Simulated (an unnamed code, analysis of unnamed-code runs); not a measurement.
# A hop of S in LaSF (P4/nmm), charge 0, part 3 of 4

Wanted: path and barrier of a jump of S in LaSF (P4/nmm) at charge 0. The case: V_S hop (4.1 Å), in a cell of 48 host atoms with 1 S taken out.

unnamed code; plane-wave PAW DFT, r2SCAN; nudged elastic band between two relaxed defect structures.

So far, barrier forward (eV): step 5 (nudged elastic band, charge 0) 2.51.

**6. Single point at the start point, r2SCAN, denser k-mesh**

Three single points on a mesh of more k-points (start, top, end) test the sampling. The start is shown; top and end are run alike.

This step: plane-wave PAW DFT, r2SCAN; single point of a defect supercell on a structure of the r2SCAN path.

File q0.start.mesh/input.yaml:

```yaml
crystal:
  lattice:
    - [8.10939414, 0.0, 0.0]
    - [0.0, 8.10939414, 0.0]
    - [0.0, 0.0, 13.94175398]
  atoms:
    - { symbol: La, position: [-0.00030833, 0.24984059, 0.37980822] }
    - { symbol: La, position: [0.24915733, -0.00068973, 0.11921813] }
[... 4 atom lines left out ...]
    - { symbol: La, position: [-0.00031936, 0.24983757, 0.88162181] }
[... 2 atom lines left out ...]
    - { symbol: S, position: [-0.00031796, 0.24985069, 0.67198384] }
[... 1 atom line left out ...]
    - { symbol: F, position: [-0.00031237, -0.00261372, 0.50087488] }
[... 11 atom lines left out ...]
    - { symbol: F, position: [-0.00031101, 0.50230377, 0.50086209] }
[... 6 atom lines left out ...]
    - { symbol: La, position: [0.49968026, 0.24982762, 0.90167717] }
    - { symbol: La, position: [0.75901058, -0.00947599, 0.61160247] }
    - { symbol: S, position: [0.73791732, 0.01159473, 0.81908374] }
    - { symbol: F, position: [0.73217209, 0.24983553, 0.51622676] }
    - { symbol: F, position: [0.49968437, 0.01758733, 0.51630543] }
[... 7 atom lines left out ...]
    - { symbol: La, position: [0.75900655, 0.50915738, 0.61158959] }
    - { symbol: S, position: [0.73788825, 0.48805565, 0.81906818] }
[... 2 atom lines left out ...]
    - { symbol: F, position: [0.49968151, 0.48208025, 0.51631243] }
basis:
  ecutwfc: 500
  xc_grid: 2
hamiltonian:
  xc: r2scan
kpoints:
  mp_grid: { grid: [2, 2, 2], shift: [0.5, 0.5, 0.5] }
scf:
  occupations: { method: fermi_dirac, width: 0.01 }
  max_iter: 100
output:
  forces: true
  eigenvalues: true
checkpoint:
  write: "../q0.start.mesh.run"
  compress: false
  write_wavefunctions: false
  write_every: 100000
```

On the command line:

```sh
$ dft run input.yaml --threads 8 --pin off --max-ram 14131MiB --backend cpu --events-out ev --progress --plain --runs-dir out
```

Numbers of over 12 decimals in the logs are rounded to 6 here.

What it wrote:

```text
[...]
Warning: at least one further symmetry operation maps every atom of the structure, as the run holds it, onto an atom to within 2.11e-5 (fractional), and is not used: no operation is sought that the atoms, as the run holds them, miss by more than 2.00e-5, [...]
[...]
Crystal: 47 atoms, lattice volume = 916.841 Å³
Basis set: ecut = 500 eV, 23179 PW (Γ), exchange–correlation on 120×120×216 points (8 copies of the dense FFT grid, shifted against one another)
Bands: 236, of which v1, the nominal top of the filled ones, is band 189 counted from 1 (188 counted from 0)
Symmetry: 1 space group operations
[...]
k-points: 4 of 8 (time reversal used)
[...]
SCF iter   1: F=—  HF=-126892.023079 eV  |F-HF|=—  |Δ(HF+E_count)|=         —  Δρ=1.05e-2  dr2=2.63e0  dr2_τ=6.64e-1  ethr=1.77e-3  ⟨swp⟩=7.0  Hψ=4059  notcnv=0  defer=104
[...]
E sigma→0 (E₀):  -126892.535673 eV
Entropy (-TS):   -0.013682 eV (-0.291 meV/atom)
Fermi energy:    11.328310 eV
[...]
--- Forces (eV/Å), atoms counted from 1 ---
  atom   1  La    -0.00005426    -0.00035074     0.03890482
  atom   2  La    -0.00833547    -0.00830005    -0.02863513
  [... 4 atoms left out ...]
  atom   7  La    -0.00015096    -0.00003324    -0.04915942
  [... 2 atoms left out ...]
  atom  10  S     -0.00000292    -0.00022214     0.02717007
  [... 13 atoms left out ...]
  atom  24  F     -0.00007014    -0.01005515    -0.06546466
  [... 7 atoms left out ...]
  atom  32  La    -0.18995055     0.19015931     0.05046527
  atom  33  S      0.07838017    -0.07852373    -0.01631016
  atom  34  F      0.03378002     0.00012779    -0.11084995
  atom  35  F      0.00002376    -0.03399038    -0.11092841
  [... 7 atoms left out ...]
  atom  43  La    -0.18973511    -0.18987982     0.05117709
  atom  44  S      0.07898062     0.07869651    -0.01614181
  [... 2 atoms left out ...]
  atom  47  F      0.00010298     0.03423708    -0.11093294
  max |Σ_I F_I| component: 2.27e-3 eV/Å
--- Band table (eV) ---
[...]
[... further k-points left out ...]
[key lines of the parts left out:]
SCF converged after 21 iterations
Free energy (F): -126892.542514 eV
```

It took 2.4 min on 8 threads of Arm Neoverse N1, shared host; peak memory 5.6 GiB.

Read from the output:

```yaml
free_energy: -126892.5425 eV
smearing_term_ts: 0.01368 eV
```

**7. Barrier from single points, r2SCAN, denser k-mesh**

Analysis of the runs above: barrier from r2SCAN single points on the r2SCAN path.

It gives:

```
barrier forward  : 2.776 eV
barrier backward : 2.776 eV
end less start   : 1.12e-4 eV
```

This gives 2.776 eV against the band's 2.509 eV (backward 2.776 against 2.509 eV), so the sampling matters here.

**8. Single point at the top of the path, r2SCAN**

A single point at the top of the band gives the levels near the gap and the populations there.

This step: plane-wave PAW DFT, r2SCAN; single point of a defect supercell on a structure of the r2SCAN path.

File q0.top.probe/input.yaml:

```yaml
crystal:
  lattice:
    - [8.10939414, 0.0, 0.0]
    - [0.0, 8.10939414, 0.0]
    - [0.0, 0.0, 13.94175398]
  atoms:
    - { symbol: La, position: [-0.00763469, 0.24984094, 0.37676716] }
    - { symbol: La, position: [0.24945801, 0.00363906, 0.11757441] }
[... 4 atom lines left out ...]
    - { symbol: La, position: [-0.01028839, 0.24983722, 0.88691669] }
[... 2 atom lines left out ...]
    - { symbol: S, position: [-0.2505355, 0.24983979, 0.71831963] }
[... 1 atom line left out ...]
    - { symbol: F, position: [6.746e-05, 0.01991072, 0.5108449] }
[... 11 atom lines left out ...]
    - { symbol: F, position: [6.726e-05, 0.47976727, 0.51084603] }
[... 6 atom lines left out ...]
    - { symbol: La, position: [0.50921407, 0.24983731, 0.88691746] }
    - { symbol: La, position: [0.74946489, -0.01855757, 0.60724261] }
    - { symbol: S, position: [0.74946263, -0.03448995, 0.83437652] }
    - { symbol: F, position: [0.74945491, 0.24983903, 0.50254456] }
    - { symbol: F, position: [0.49887019, 0.01985506, 0.51083173] }
[... 7 atom lines left out ...]
    - { symbol: La, position: [0.74946477, 0.51823394, 0.60724173] }
    - { symbol: S, position: [0.74946317, 0.53416785, 0.83437886] }
[... 2 atom lines left out ...]
    - { symbol: F, position: [0.49887017, 0.47982614, 0.51083181] }
basis:
  ecutwfc: 500
  xc_grid: 2
hamiltonian:
  xc: r2scan
kpoints:
  mp_grid: { grid: [1, 1, 1] }
scf:
  occupations: { method: fermi_dirac, width: 0.01 }
  max_iter: 100
output:
  forces: true
  eigenvalues: true
  eigenstates: { localisation: true }
  populations: true
  write_density: true
  write_potential: true
  volumetric_format: npy
  elf: true
checkpoint:
  write: "../q0.top.probe.run"
  compress: false
  write_wavefunctions: false
  write_every: 100000
```

What it wrote:

```text
[...]
Warning: the atoms were moved onto the symmetric positions of the space group found under crystal.symmetry.tolerance 1.0e-5 (fractional; [...]
La: projections on atomic orbitals take those of the free atom [Kr 4d10] 4f0 5s2 5p6 5d1 6s2, of charge +0.00 (hamiltonian.pseudopotentials.projection_atoms); the dataset's partial waves leave at most 1.9e-5 of an orbital's norm unspanned inside its sphere
[...]
Crystal: 47 atoms, lattice volume = 916.841 Å³
Basis set: ecut = 500 eV, 23179 PW (Γ), exchange–correlation on 120×120×216 points (8 copies of the dense FFT grid, shifted against one another)
Bands: 236, of which v1, the nominal top of the filled ones, is band 189 counted from 1 (188 counted from 0)
Symmetry: 2 space group operations
[...]
k-points: 1
[...]
[... 6 atoms left out ...]
  atom  31  La     0.00943515     0.00000000    -0.02357425
  atom  32  La     0.00029203     0.01303045     0.00117018
  atom  33  S     -0.00000192    -0.00789619     0.00077034
  atom  34  F     -0.00060218     0.00000000    -0.00256255
  [... 8 atoms left out ...]
  atom  43  La     0.00029203    -0.01303045     0.00117018
  atom  44  S     -0.00000192     0.00789619     0.00077034
  [... 3 atoms left out ...]
  max |Σ_I F_I| component: 9.65e-3 eV/Å
--- Band table (eV) ---
[...]
--- Löwdin populations: 47 sites ---
  site symbol       q [e]
     0     La     10.2199
     1     La     10.1165
  [... 4 atoms left out ...]
     6     La     10.0240
  [... 2 atoms left out ...]
     9      S      6.3241
  [... 1 atom left out ...]
    11      F      7.4483
  [... 11 atoms left out ...]
    23      F      7.4483
  [... 6 atoms left out ...]
    30     La     10.0241
    31     La     10.0989
    32      S      6.3748
    33      F      7.4769
  [... 8 atoms left out ...]
    42     La     10.0989
    43      S      6.3748
  [... 3 atoms left out ...]
  spilling = 0.002511 (of n_electrons = 378.000000)
[key lines of the parts left out:]
SCF converged after 10 iterations
Free energy (F): -126890.336299 eV
Fermi energy:    10.943708 eV
```

Wall time 21 s (8 threads); peak memory 1.5 GiB; 2.4 min of CPU time.

Numbers from this step:

```
free energy : -126890.3363 eV
```

States next to the filling edge at the first k-point, on the run's own zero (eigenstates.tsv). The participation number counts the atoms that a state is spread over, of 47; bands count from 0.

```tsv
spin	band	energy (eV)	occupation	participation	largest share on	share
both	183	8.456	2.00	17.6	S4	0.10
both	184	8.687	2.00	10.9	S27	0.11
both	185	8.688	2.00	10.9	S3	0.11
both	186	8.881	2.00	7.2	S10	0.22
both	187	9.491	2.00	5.1	S10	0.34
both	188	10.696	2.00	25.3	La13	0.07
both	189	11.192	0.00	23.7	La8	0.07
both	190	11.536	0.00	25.5	La2	0.08
both	191	11.870	0.00	8.8	La8	0.22
both	192	12.077	0.00	15.1	La7	0.14
both	193	12.123	0.00	9.0	La7	0.20
```

Under r2SCAN at the zone centre alone, the highest filled state is spread over 25 of 47 atoms, and the lowest empty one, 0.50 eV above it, is spread over 24 of 47 atoms.

Löwdin populations of the atoms near the centre, and their excess over far atoms of the same element, which can also hold differences between inequivalent host sites (the log counts sites from 0):

```tsv
atom	distance from the centre (Å)	electrons	excess
S10	0.61	6.324	-0.066
La43	2.37	10.099	-0.047
La32	2.37	10.099	-0.047
F34	2.39	7.477	0.027
S44	3.21	6.375	-0.015
S33	3.21	6.375	-0.015
La7	3.55	10.024	-0.122
La31	3.55	10.024	-0.122
```

Electrostatic potential energy in the bc plane at fractional x = 0.750, through the centre, with atoms of S and La and F within 0.45 Å of it. With pseudopotentials it is smooth inside the atoms' cores, unlike the true potential.

Ten even steps from '_' (-35 eV) to '@' (14 eV), each cell a mean:
```
@@@@@@@@**....++@@@@@@@@@@@@@@@@**==**@@@@@@@@
@@@@@@@@@@@@@@@@@@@@@@@@@@@@@@@@@@@@@@@@@@@@@@
**%%@@@@@@@@@@@@@@@@%%**++++%%@@@@@@@@@@%%**++
::==%%@@@@@@@@@@@@%%++::--::==%%@@@@@@%%==::--
::**@@@@@@@@@@@@@@@@**::::::++@@@@@@@@@@++::::
%%@@@@%%**----++%%@@@@%%##%%@@@@@@@@@@@@@@%%##
@@@@@@##::::::::**@@@@@@@@@@@@@@@@@@@@@@@@@@@@
++**%%%%++::::==##%%**++++**##%%@@@@@@%%##**++
__..++%%%%%%%%%%%%++..__..__--##%%@@%%##==__..
::__==##@@@@@@@@%%==__::==__::**%%@@%%##::__==
..--**%%@@####%%%%##--....::**%%%%%%%%%%**::..
##%%@@@@==____==@@@@%%####%%%%##--..::##%%%%##
@@@@@@@@##----**@@@@@@@@@@@@@@%%::__::%%@@@@@@
@@@@@@@@@@@@@@@@@@@@@@@@@@@@@@@@@@%%@@@@@@@@@@
**##@@@@@@@@@@@@@@@@%%**##%%@@@@@@@@@@@@@@%%##
::::**@@@@@@@@@@@@**::::::--%%@@@@@@@@@@%%==::
::::**@@@@@@@@@@@@**::::::--%%@@@@@@@@@@%%==::
**##@@@@@@@@@@@@@@@@##****%%@@@@@@@@@@@@@@%%**
%%%%@@@@@@@@@@@@@@@@%%%%%%@@@@@@@@@@@@@@@@@@%%
--==##%%@@@@@@@@%%##==----++##@@@@@@@@@@##++--
::__::##%%@@@@%%##--__::..__++%%@@@@@@%%++__..
--__::##%%@@@@%%##::__::..__==%%@@@@@@%%==__..
::==**%%@@%%%%@@%%**==::--++##%%##++##%%##++--
%%%%@@@@++____==@@@@%%%%%%%%@@##..__..##@@%%%%
```
Columns run along b (8.1 Å; values clipped at the 3rd and 97th percentile), rows up along c (13.9 Å). Atoms in or near the plane, at fractional coordinates: S at (0.25, 0.72), La at (0.00, 0.12), S at (0.00, 0.32), F at (0.25, 0.00), La at (0.98, 0.61), S at (0.97, 0.83), F at (0.25, 0.50), La at (0.50, 0.12), S at (0.50, 0.32), F at (0.75, 0.01), La at (0.52, 0.61), S at (0.53, 0.83), F at (0.75, 0.49).

Valence density in the bc plane at fractional x = 0.750, through the centre, with atoms of S and La and F within 0.45 Å of it. It is the smooth field of the valence electrons, not physical close to the nuclei.

Ten steps, logarithmic in the rise over the least value, from '_' (0 e/Å³) to '@' (11 e/Å³), each cell a mean:
```
______::**%%%%**--__________..--**##**--..____
....__..::----::..__..............::..........
==--::..________..::--======--::..__..::--====
====--..________..--====--====--......--====--
====::::::::::::::::==========--..__..::======
--::::--========--::::------::..______..::----
....::==++----++==::..........__________......
==----============----====--::__________::--==
++++==--::------::==++++++++==::______::==++++
++++==::........::==++++++++++--..__..--++++++
++==--::--++++--::--==++++++--::------::--++++
::....--**@@@@##--....::::::::==##@@##==::::::
______::++%%%%++::__________..==%%@@%%==..____
....____..::::..____........__..--==--........
==--::..________..::--====--::..______..::--==
======::..____..::==========--::..____::--====
======::..____..::==========--::______::--====
==--::..________..::--====--::..______..::--==
::::..____________..::::::..______________..::
++==--..________..::========::__________::--==
++++++--..____..::++++++++++==::______::==++++
++++++--..____..::++++++++++==::......::==++++
++==--::--====--::--==++++==::--++**++----==++
......--**@@@@**--..........::++%%@@%%++::....
```
Columns run along b (8.1 Å), rows up along c (13.9 Å). Atoms in or near the plane, at fractional coordinates: S at (0.25, 0.72), La at (0.00, 0.12), S at (0.00, 0.32), F at (0.25, 0.00), La at (0.98, 0.61), S at (0.97, 0.83), F at (0.25, 0.50), La at (0.50, 0.12), S at (0.50, 0.32), F at (0.75, 0.01), La at (0.52, 0.61), S at (0.53, 0.83), F at (0.75, 0.49).

ELF in the bc plane at fractional x = 0.750, through the centre, with atoms of S and La and F within 0.45 Å of it. It is the smooth field of the valence electrons, not physical close to the nuclei.

Ten even steps from '0' (0.03) to '9' (0.86), each cell a mean:
```
00058888500000158885100
64103553014665311211356
99730000279999972027999
59841111489514995159951
78524775258757984148975
85259889624899851015899
21598117951233200000133
64489779944676300000367
68636776368658940004885
28820110188216950005971
99515775149999623542699
41159779601442168797224
00048888500000288788300
54102442014552025652025
99851001489999620002689
37984114897359972027995
37984114897349972027994
99852001589999741014799
43200000023443100000124
87410000047886300000368
37950000497349820002894
27950000497238820112794
99514664159997237873279
21059779601220288688302
```
Columns run along b (8.1 Å), rows up along c (13.9 Å). Atoms in or near the plane, at fractional coordinates: S at (0.25, 0.72), La at (0.00, 0.12), S at (0.00, 0.32), F at (0.25, 0.00), La at (0.98, 0.61), S at (0.97, 0.83), F at (0.25, 0.50), La at (0.50, 0.12), S at (0.50, 0.32), F at (0.75, 0.01), La at (0.52, 0.61), S at (0.53, 0.83), F at (0.75, 0.49).

The distance between the highest filled and the lowest empty level goes from 0.56 eV at the start to 0.50 eV at the top.

(Part 3 of 4 ends here.)

[Logs are printed without paths, hosts, clocks, repeated set-up lines and the standing remarks that a program may print on its own settings, such as how far it seeks lower states.]

[Hosts, paths, dates, database ids (printed as entryN), source tags and the programs' standing remarks are cut or masked in the printed files.]
